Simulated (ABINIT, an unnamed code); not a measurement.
# HgS (P3_221): one start, several treatments of the self-energy

Wanted: the gap of HgS (P3_221) under several approximations, with cost.

Calculated with ABINIT 10.8.3; PBE and many-body steps on it, plane waves.

Report form: the programs' logs are mostly left out.

## Step 1: The starting structure

It takes space group P3_221 (No. 154, trigonal). The conventional cell has a = 4.431 Å, b = 4.431 Å, c = 9.746 Å, α = 90.00°, β = 90.00°, γ = 120.00°. Nearest to Hg lie 2 S at 2.39 Å. Nearest to S lie 2 Hg at 2.39 Å. Farther neighbours and most contacts between anions are not listed.

The cell and positions are those that the Materials Project relaxed with its own functionals (PBE, PBE+U or r2SCAN), kept fixed. Spin-orbit coupling is left out unless a step names it.

## Step 2: Empty states on the mesh, 3×3×2 mesh, 585 bands

This step: ABINIT 10.8.3; DFT, PBE, plane waves, norm-conserving pseudopotentials.

The sums over transitions need many empty states on a uniform mesh; this step solves for them.

Contents of run.abi:

```
acell 3*1.0 Angstrom
rprim 
  4.430708136521 0.000000000020 0.000000000000
  -2.215354068278 3.837105802972 0.000000000000
  0.000000000000 0.000000000000 9.745591000000
ntypat 2
znucl 80 16
natom 6
typat 1 1 1 2 2 2
xred 
  0.241550000000 -0.000000000000 0.666666666667
  0.758450000000 0.758450000000 -0.000000000000
  0.000000000000 0.241550000000 0.333333333333
  0.543488000000 -0.000000000000 0.166666666667
  0.456512000000 0.456512000000 0.500000000000
  0.000000000000 0.543488000000 0.833333333333
pp_dirpath "pseudos"
pseudos "Hg.upf, S.upf"
ecut 29
ngkpt 3 3 2
nshiftk 1
shiftk 0 0 0
kptopt 1
chksymbreak 0
iscf -2
irdden 1
istwfk *1
nband 585
nbdbuf 52
tolwfr 1e-09
nstep 60
prtvol 0
indata_prefix "in"
outdata_prefix "out"
tmpdata_prefix "tmp"
```

Run with:

```console
OMP_NUM_THREADS=1 mpirun -n 16 abinit run.abi > log
```

Elapsed: 12 min, on 16 MPI ranks of AMD EPYC 7R43, shared host; peak memory 1.8 GiB.

Numbers from this step:

| Quantity | Value |
| --- | --- |
| gap | 1.689 eV |
| k of the valence top | 0, 0, 0.5 |
| k of the conduction bottom | 0, 0, 0 |
| least direct gap | 1.701 eV |
| k points computed | 6 |
| lowest point of the top converged band, above the valence top | 112.3808 eV |

On this mesh the gap is 1.689 eV.

The density comes from a self-consistent run that is not shown.

## Step 3: Screening, 3×3×2 mesh, 240 bands, screening to 141.5 eV

The RPA dielectric matrix is built and inverted for each q.

This step: RPA screening on PBE, plane waves, norm-conserving pseudopotentials.

run.abi: that of step 2 with these lines changed.

```diff
@@ -24,10 +24,11 @@
 chksymbreak 0
-iscf -2
-irdden 1
 istwfk *1
-nband 585
-nbdbuf 52
-tolwfr 1e-09
-nstep 60
-prtvol 0
+occopt 1
+irdwfk 1
+optdriver 3
+nband 240
+ecuteps 5.2
+inclvkb 2
+awtr 1
+symchi 1
 indata_prefix "in"
```

The job ended after 2.3 min (16 MPI ranks; peak memory 7.4 GiB; 37 min of CPU time).

Numbers from this step:

| Quantity | Value |
| --- | --- |
| ε∞ with local fields, on this mesh, along the program's q direction | 6.311 |
| the same without local fields | 7.781 |
| plasma frequency | 25.48 eV |
| plane waves in the screening matrix | 649 |

Local fields lower ε∞ by 19 %. On a Γ-centred mesh this coarse the value itself is usually too large, while a short band sum pulls it down.

## Step 4: G0W0, Godby-Needs plasmon pole

The self-energy is evaluated for the states that the input lists, and the levels follow from it, in one-shot runs by the linearised quasiparticle equation.

This step: G0W0 on PBE, plane waves, norm-conserving pseudopotentials.

run.abi: that of step 3 with these lines changed.

```diff
@@ -27,8 +27,17 @@
 irdwfk 1
-optdriver 3
+optdriver 4
 nband 240
+gwcalctyp 0
+ecutsigx 29
+symsigma 1
+nkptgw 2
+kptgw 
+  0.0000000000 0.0000000000 0.5000000000
+  0.0000000000 0.0000000000 0.0000000000
+bdgw 
+  38 41
+  38 42
 ecuteps 5.2
-inclvkb 2
-awtr 1
-symchi 1
+irdscr 1
+ppmodel 1
 indata_prefix "in"
```

Elapsed: 28 s, on 16 MPI ranks; peak memory 5.5 GiB; 7.3 min of CPU time.

Numbers from this step:

- G0W0 gap on the points computed: 2.763 eV
- starting gap on the mesh: 1.689 eV
- k of the valence top: 0, 0, 0.5
- k of the conduction bottom: 0, 0, 0
- Z at the valence top: 0.78
- Z at the conduction bottom: 0.802
- least direct G0W0 gap on the computed points: 2.772 eV

The gap on the mesh goes from 1.69 eV to 2.76 eV, a correction of +1.07 eV.

## Step 5: G0W0, Hybertsen-Louie plasmon pole

run.abi: that of step 4 with these lines changed.

```diff
@@ -41,3 +41,3 @@
 irdscr 1
-ppmodel 1
+ppmodel 2
 indata_prefix "in"
```

Elapsed: 28 s, on 16 MPI ranks; peak memory 5 GiB; 7.3 min of CPU time.

Numbers from this step:

```yaml
g0w0_gap_on_the_points_computed: 2.911 eV
starting_gap_on_the_mesh: 1.689 eV
k_of_the_valence_top: 0, 0, 0.5
k_of_the_conduction_bottom: 0, 0, 0
z_at_the_valence_top: 0.844
z_at_the_conduction_bottom: 0.857
least_direct_g0w0_gap_on_the_computed_points: 2.922 eV
```

Against G0W0 in ABINIT (3×3×2 mesh, 240 bands, screening to 141.5 eV, Godby-Needs plasmon pole), the gap moves by +0.148 eV.

## Step 6: G0W0, von der Linden-Horsch plasmon pole

run.abi: that of step 5 with these lines changed.

```diff
@@ -41,3 +41,3 @@
 irdscr 1
-ppmodel 2
+ppmodel 3
 indata_prefix "in"
```

Elapsed: 23 s, on 16 MPI ranks; peak memory 4.3 GiB.

Numbers from this step:

```yaml
g0w0_gap_on_the_points_computed: 2.927 eV
starting_gap_on_the_mesh: 1.689 eV
k_of_the_valence_top: 0, 0, 0.5
k_of_the_conduction_bottom: 0, 0, 0
least_direct_g0w0_gap_on_the_computed_points: 2.939 eV
```

Against G0W0 in ABINIT (3×3×2 mesh, 240 bands, screening to 141.5 eV, Godby-Needs plasmon pole), the gap moves by +0.164 eV.

## Step 7: One-shot COHSEX

This step: one-shot COHSEX on PBE, plane waves, norm-conserving pseudopotentials.

run.abi: that of step 6 with these lines changed.

```diff
@@ -29,3 +29,3 @@
 nband 240
-gwcalctyp 0
+gwcalctyp 7
 ecutsigx 29
@@ -41,3 +41,2 @@
 irdscr 1
-ppmodel 3
 indata_prefix "in"
```

The job ended after 6.2 s (16 MPI ranks; peak memory 2.2 GiB; 92 s of CPU time).

Numbers from this step:

| Quantity | Value |
| --- | --- |
| quasiparticle gap on the points computed | 3.289 eV |
| starting gap on the mesh | 1.689 eV |
| k of the valence top | 0, 0, 0.5 |
| k of the conduction bottom | 0, 0, 0 |
| least direct quasiparticle gap on the computed points | 3.301 eV |

Against G0W0 in ABINIT (3×3×2 mesh, 240 bands, screening to 141.5 eV, Godby-Needs plasmon pole), the gap moves by +0.526 eV.

## Step 8: One-shot Hartree-Fock

This step: one-shot Hartree-Fock on PBE, plane waves, norm-conserving pseudopotentials.

run.abi: that of step 7 with these lines changed.

```diff
@@ -28,4 +28,4 @@
 optdriver 4
-nband 240
-gwcalctyp 7
+nband 43
+gwcalctyp 5
 ecutsigx 29
@@ -39,4 +39,4 @@
   38 42
-ecuteps 5.2
-irdscr 1
+ixc_sigma 40
+fftgw 31
 indata_prefix "in"
```

The job ended after 5.4 s (16 MPI ranks; peak memory 0.79 GiB).

This step gave:

```yaml
quasiparticle_gap_on_the_points_computed: 7.812 eV
starting_gap_on_the_mesh: 1.689 eV
k_of_the_valence_top: 0, 0, 0.5
k_of_the_conduction_bottom: 0, 0, 0
least_direct_quasiparticle_gap_on_the_computed_points: 7.813 eV
```

Against G0W0 in ABINIT (3×3×2 mesh, 240 bands, screening to 141.5 eV, Godby-Needs plasmon pole), the gap moves by +5.049 eV.

## Step 9: Side by side

Times are wall times on 16 MPI ranks of AMD EPYC 7R43, shared host, good to a factor of about two. A run's time includes the screening step that it read.

```tsv
run	mesh	bands	screening cutoff (eV)	DFT gap (eV)	gap on the mesh (eV)	direct (eV)	ε∞ used	time
G0W0, Godby-Needs plasmon pole	3×3×2	240	141.5	1.689	2.763	2.772	6.31	2.8 min
G0W0, Hybertsen-Louie plasmon pole	3×3×2	240	141.5	1.689	2.911	2.922	6.31	2.8 min
G0W0, von der Linden-Horsch plasmon pole	3×3×2	240	141.5	1.689	2.927	2.939	6.31	2.7 min
one-shot COHSEX	3×3×2	240	141.5	1.689	3.289	3.301	6.31	2.4 min
one-shot Hartree-Fock	3×3×2	-	-	1.689	7.812	7.813	-	5.4 s
```

## Step 10: Summary of results

| Item | Value |
| --- | --- |
| G0W0, Godby-Needs plasmon pole | 2.763 eV |
| G0W0, Hybertsen-Louie plasmon pole | 2.911 eV |
| G0W0, von der Linden-Horsch plasmon pole | 2.927 eV |
| one-shot COHSEX | 3.289 eV |
| one-shot Hartree-Fock | 7.812 eV |
| known limits | not at the basis limit; no spin-orbit coupling; coarse k mesh |

What this shows: G0W0, Hybertsen-Louie plasmon pole: +0.148 eV against G0W0, Godby-Needs plasmon pole. G0W0, von der Linden-Horsch plasmon pole: +0.164 eV against G0W0, Godby-Needs plasmon pole. One-shot COHSEX: +0.526 eV against G0W0, Godby-Needs plasmon pole. One-shot Hartree-Fock: +5.049 eV against G0W0, Godby-Needs plasmon pole. Bare exchange alone opens the gap to 7.81 eV; against G0W0, correlation takes back 5.05 eV. Static COHSEX lies above G0W0: it lacks the factor Z and overstates the Coulomb hole of the filled states. Bands and cutoff are finite, so the gap is not at the basis limit. The miss can reach some tenths of an eV and take either sign; the mesh is an error of its own. In the G0W0 runs levels were corrected at 2 k points alone, so a gap called «on the mesh» is the least over those, and an edge elsewhere would be missed. The 3×3×2 mesh is coarse for this cell, which bears on the long-range parts of exchange and screening. The many-body steps are scalar-relativistic: spin-orbit coupling is not in them.

[Paths, hosts, dates, memory and timing lines, banners, echoed tables and standing remarks are left out of the program output.]

[Logs are printed without paths, hosts, clocks, repeated set-up lines and the standing remarks that a program may print on its own settings, such as how far it seeks lower states.]

[Runs of the session that timed out or met a known fault of the program may be left out.]

[Hosts, paths, dates, database ids (printed as entryN), source tags and the programs' standing remarks are cut or masked in the printed files.]

[G0W0 gaps are taken among the corrected bands and points alone; a level outside them can change the order at an edge.]

[Where the unnamed code stands beside ABINIT at settings called matched, ABINIT's density can come from a denser mesh and the files from another edition; pairs whose starting gaps differed by over 0.03 eV were left out, so agreement reads better than it is.]
